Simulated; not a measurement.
# The complex V_Br-H2 in KBr (Fm-3m) at charge 0, part 2 of 2

Aim: the structure, spin and electronic states of V_Br-H2 in KBr (Fm-3m) with charge 0. The model is a cell of 54 host atoms with 1 Br taken out and 2 H put in.

Plane-wave PAW DFT, PBEsol; relaxation and single points of a defect supercell.

So far. Step 2 (Relaxation, PBEsol): Among the atoms that came to bonding distance: H55–H54 0.79 Å (from 2.24).

### 3. Single point on the relaxed structure

Level of this step: plane-wave PAW DFT, PBEsol; single point of a neutral defect supercell on the structure relaxed with PBEsol; PAW set soft_1.

The relaxed structure is kept and the sampling changed to a 2×2×2 shifted mesh. This run also reports how far each state near the gap is spread, and the spin density at the nuclei.

The sampling is now a 2×2×2 shifted mesh.

q0_M1.point/input.yaml

```yaml
crystal:
  checkpoint: "../q0_M1.relax.run"
  host: checkpoint
basis:
  ecutwfc: 420
  xc_grid: 2
hamiltonian:
  xc: pbesol
  pseudopotentials: { kind: paw, paw: { folder: soft_1 }, xc_functional: pbe }
kpoints:
  mp_grid: { grid: [2, 2, 2], shift: [0.5, 0.5, 0.5] }
magnetization:
  spin_polarized: true
  initial_magnetization: 1
  spin_locking: { lock_magnetization: hard }
scf:
  occupations: { method: fermi_dirac, width: 0.01 }
  max_iter: 60
output:
  forces: true
  eigenvalues: true
  charged_corrections:
    epsilon: 2.62
    static_epsilon: 5.31
    defect_position: [0.5, 0.5, 0.5]
  eigenstates: { localisation: true }
  populations: true
  efg: {}
checkpoint:
  read: "../q0_M1.relax.run"
  write: "../q0_M1.point.run"
  compress: false
  write_wavefunctions: false
  write_every: 100000
```

The run is started by

```bash
dft run input.yaml --threads 4 --pin off --max-ram 15073MiB --backend cpu --events-out ev --progress --plain --runs-dir out
```

Numbers of over 12 decimals in the logs are rounded to 6 here.

What it wrote:

```text
[...]
crystal.checkpoint: the structure is that of <dir>, a `relax` run, at its step 23: its result, under pbesol at a charge of 0 e; 55 atoms read, 0 with a starting moment; crystal.structure_sha256 for this input is
[...]
Crystal: 55 atoms, lattice volume = 1896.768 Å³
Basis set: ecut = 420 eV, 37117 PW (Γ), exchange–correlation on 192×192×192 points (8 copies of the dense FFT grid, shifted against one another)
Bands: 269, of which v1, the nominal top of the filled ones, is band 214 counted from 1 (213 counted from 0)
Symmetry: 1 space group operations
[...]
k-points: 4 of 8 (time reversal used)
[...]
Stability of the state it starts from, as read at its close in the collinear treatment: not read negative (Ritz values of 1 − χ₀K, real part plus size of imaginary part, from 1.1 to 1.9, by its mixing steps under no symmetry); [...]
Starting moments: Σ|m| = 1 μB on 55 of 55 sites; this step starts from the density that it was given
[...]
iter 1 solved again at ethr=2.04e-6 eV; its pass at ethr=3.10e-3 eV (dr2=8.73e-3 eV) is discarded
[...]
SCF iter   6: F=-112202.653741 eV  HF=-112202.653741 eV  |F-HF|=3.06e-10  |Δ(HF+E_count)|=   1.37e-7  Δρ=5.31e-7 (↑5.31e-7 ↓5.14e-7)  dr2=3.39e-8  dr2_m=3.95e-10  M=1.000 μB ∫|m|=1.020 μB  ethr=2.34e-11  ⟨swp⟩=22.6  Hψ=13639  notcnv=0
SCF 1 converged in 6 iterations: F = -112202.653741 eV  dr2 = 3.39e-8
[...]
SCF converged after 6 iterations
[...]
Magnetization: 1.0000 μB (214.0000 up, 213.0000 down)
Absolute magnetization: 1.0215 μB (∫|ρ↑−ρ↓|, with the PAW one-centre terms)
[...]
Per-site moments (μB) at R_I (Å): [(0.000562532, 1.345893), (0.000224042, 1.349485), (0.000656537, 1.350541), [... 52 left out ...]
Free energy (F): -112202.653741 eV
[...]
Internal energy: -112202.653741 eV  (E = F + TS)
E sigma→0 (E₀):  -112202.653741 eV
Fermi energy:    5.267554 (↑ 5.426095, ↓ 3.227815) eV
[...]
--- Forces (eV/Å), atoms counted from 1 ---
  atom   1  K     -0.00013486    -0.00037158     0.00003499
  atom   2  Br    -0.00089381    -0.00077441    -0.00098954
  [... 13 atoms left out ...]
  atom  16  Br     0.01181988    -0.01003308     0.00004590
  [... 11 atoms left out ...]
  atom  28  K     -0.00042674    -0.00048204     0.02927157
  [... 3 atoms left out ...]
  atom  32  K     -0.00115275     0.03017853    -0.00065580
  atom  33  Br     0.01037303    -0.00610855     0.01028169
  atom  34  K     -0.03425814     0.00348983     0.00339507
  [... 9 atoms left out ...]
  atom  44  K      0.02953574    -0.00091155    -0.00036444
  [... 1 atom left out ...]
  atom  46  K      0.00342112    -0.03426324     0.00362305
  [... 3 atoms left out ...]
  atom  50  K      0.00334868     0.00355581    -0.03467096
  [... 3 atoms left out ...]
  atom  54  H     -0.04779591    -0.04667241    -0.04769249
  atom  55  H      0.05206759     0.05182847     0.05149015
  max |Σ_I F_I| component: 9.16e-6 eV/Å
--- PAW observables at the nuclei: V_zz in 10²¹ V/m², potentials from the cell's mean, atoms counted from 1 ---
  [... 30 lines on atoms farther from the defect left out ...]
  atom  16  Br V_zz =    +0.215597   η = 0.7928   by run symmetry: allowed
            electrostatic potential = -4904.686817 V   contact ρ = 300925.755255 e/Å³   contact ρ_s (e/Å³): all electrons +0.374202, valence +0.375830
  [... 22 lines on atoms farther from the defect left out ...]
  atom  28  K  V_zz =    +0.447944   η = 0.0245   by run symmetry: allowed
[...]
atom  32  K  V_zz =    +0.447530   η = 0.0286   by run symmetry: allowed
[...]
atom  33  Br V_zz =    -0.449988   η = 0.7884   by run symmetry: allowed
[...]
atom  34  K  V_zz =    +0.683449   η = 0.3415   by run symmetry: allowed
[...]
atom  44  K  V_zz =    +0.448644   η = 0.0254   by run symmetry: allowed
[...]
atom  46  K  V_zz =    +0.683296   η = 0.3435   by run symmetry: allowed
[...]
atom  50  K  V_zz =    +0.682194   η = 0.3416   by run symmetry: allowed
[...]
atom  54  H  V_zz =    +2.369629   η = 0.0002   by run symmetry: allowed
[...]
atom  55  H  V_zz =    +2.510734   η = 0.0003   by run symmetry: allowed
[...]
--- Band table (eV; the first three rows and the last of 8) ---
[...]
[... further k-points left out ...]
--- Löwdin populations: 55 sites ---
  site symbol       q [e]    m [muB]
     0      K      8.2837     0.0020
     1     Br      7.6624     0.0003
  [... 13 atoms left out ...]
    15     Br      7.6639     0.0062
  [... 11 atoms left out ...]
    27      K      8.3804     0.1365
  [... 3 atoms left out ...]
    31      K      8.3803     0.1364
    32     Br      7.6634     0.0010
    33      K      8.2961     0.0461
  [... 9 atoms left out ...]
    43      K      8.3803     0.1364
  [... 1 atom left out ...]
    45      K      8.2962     0.0462
  [... 3 atoms left out ...]
    49      K      8.2960     0.0460
  [... 3 atoms left out ...]
    53      H      1.0362     0.0385
    54      H      1.0589     0.0927
  spilling = 0.003940 (of n_electrons = 427.000000)
```

Elapsed: 5.7 min, on 4 threads of Arm Neoverse V1, shared host; peak memory 9.2 GiB; 21 min of CPU time.

The column dr2 measures how far the density is from self-consistency, as an energy; F and HF (Harris–Foulkes) agree once it is small.

Under PBEsol at a 2×2×2 shifted mesh the largest force component on this structure is 0.05 eV/Å.

States next to the filling edge at the first k-point, on the run's own zero (eigenstates.tsv). The participation number counts the atoms that a state is spread over, of 55; bands count from 0.

```tsv
spin	band	energy (eV)	occupation	participation	largest share on	share
down	207	0.819	1.00	25.1	Br31	0.05
down	208	0.843	1.00	26.4	Br2	0.06
down	209	0.843	1.00	26.4	Br2	0.06
down	210	0.918	1.00	28.6	Br8	0.05
down	211	0.995	1.00	27.5	Br47	0.05
down	212	0.995	1.00	27.5	Br51	0.05
down	213	5.454	0.00	36.9	H54	0.07
down	214	6.061	0.00	17.6	H54	0.18
down	215	6.755	0.00	53.0	Br2	0.03
down	216	6.893	0.00	29.7	H54	0.07
down	217	6.893	0.00	29.7	H54	0.07
up	208	0.841	1.00	26.3	Br2	0.06
up	209	0.841	1.00	26.3	Br2	0.06
up	210	0.915	1.00	28.6	Br8	0.05
up	211	0.993	1.00	27.5	Br47	0.05
up	212	0.993	1.00	27.5	Br51	0.05
up	213	4.983	1.00	9.6	H54	0.24
up	214	5.771	0.00	46.1	H54	0.07
up	215	6.680	0.00	18.6	H54	0.13
up	216	6.680	0.00	18.6	H54	0.13
up	217	6.716	0.00	53.2	Br2	0.03
up	218	6.931	0.00	40.3	K28	0.05
```

Under PBEsol at the first k-point of a 2×2×2 shifted mesh, the highest filled state is spin up, spread over 10 of 55 atoms, and the lowest empty one, 0.47 eV above it, is spin down, spread over 37 of 55 atoms.

Löwdin populations of the atoms near the centre, and their excess over far atoms of the same element, which can also hold differences between inequivalent host sites (the log counts sites from 0):

```tsv
atom	distance from the centre (Å)	electrons	excess
H54	1.50	1.036	-
H55	2.29	1.059	-
K32	3.30	8.380	0.098
K34	3.31	8.296	0.014
K28	3.31	8.380	0.098
K50	3.34	8.296	0.013
K44	3.34	8.380	0.098
K46	3.35	8.296	0.014
```

The atoms' spheres hold 0.14 of the 1 μB, none over 0.02 μB.

Contact couplings A = (2/3) μ0 ge μB gN μN ρs / (2S h), for each element's most abundant magnetic isotope:

```tsv
atom	isotope	distance from the centre (Å)	contact spin density (e/Å³)	A (MHz)
H55	1H	2.29	0.158	104.4
Br10	79Br	4.66	0.518	86.3
Br22	79Br	4.69	0.518	86.3
Br26	79Br	4.69	0.518	86.2
Br12	79Br	4.60	0.374	62.4
Br16	79Br	4.59	0.374	62.3
Br24	79Br	4.63	0.374	62.3
Br43	79Br	4.65	0.374	62.3
Br31	79Br	4.62	0.374	62.3
Br39	79Br	4.65	0.374	62.3
```

From the caveats of place-levels on the PBEsol run of this state at a 2×2×2 shifted mesh, each cut to its opening words:

- charge 0 (1 μB): its alignment with the host at atomic sites is doubtful: the cell is too small to show whether the defect's potential has decayed: take a larger one

### 4. Summary of results

```yaml
charge: 0
total_moment: 1.00 μB, locked in the input
energy_gained_in_the_first_finished_relaxation_of_this_state_as_set_up: 4.54 eV, from the start as set up
largest_displacement_from_the_places_given_at_the_start: 1.88 Å
atoms_nearest_to_the_centre: H 1.50, H 2.29, K 3.30, K 3.31, K 3.31, K 3.34, K 3.34, K 3.35 Å
highest_filled_state_at_the_first_k_point: spin up, spread over 10 of 55 atoms
lowest_empty_state_at_the_first_k_point: 0.47 eV above it, spin down, spread over 37 of 55 atoms
largest_contact_hyperfine_coupling: 104 MHz (1H, H55)
```

In words: At charge 0 the cell relaxes by 4.54 eV from its start (a figure that depends in part on that start) in its first finished relaxation; after the last one (PBEsol) atoms stand up to 1.88 Å from the places given at the start; at the first k-point the highest filled state is spread over 10 of 55 atoms and the lowest empty one lies 0.47 eV above it. place-levels (PBEsol) holds charge 0 at 1 μB, and puts (+1/0) at 3.80 eV and (0/−1) at 4.01 eV above the valence top, with a gap of 4.34 eV. The energy fell by 4.543 eV from the randomly displaced start; against the sites as typed, H55 ends farthest off, by 1.88 Å, once the mean shift is taken out. Limits: PBEsol makes the gap too small and tends to spread out bound carriers.

[Logs are printed without paths, hosts, clocks, repeated set-up lines and the standing remarks that a program may print on its own settings, such as how far it seeks lower states.]

[Hosts, paths, dates, database ids (printed as entryN), source tags and the programs' standing remarks are cut or masked in the printed files.]

[A defect's name tells the site on which it was built; relaxed atoms can leave that site.]

[For some hosts the program warned that the k-mesh of the response run may be too coarse for force constants and the static dielectric constant; such warnings are not shown here.]
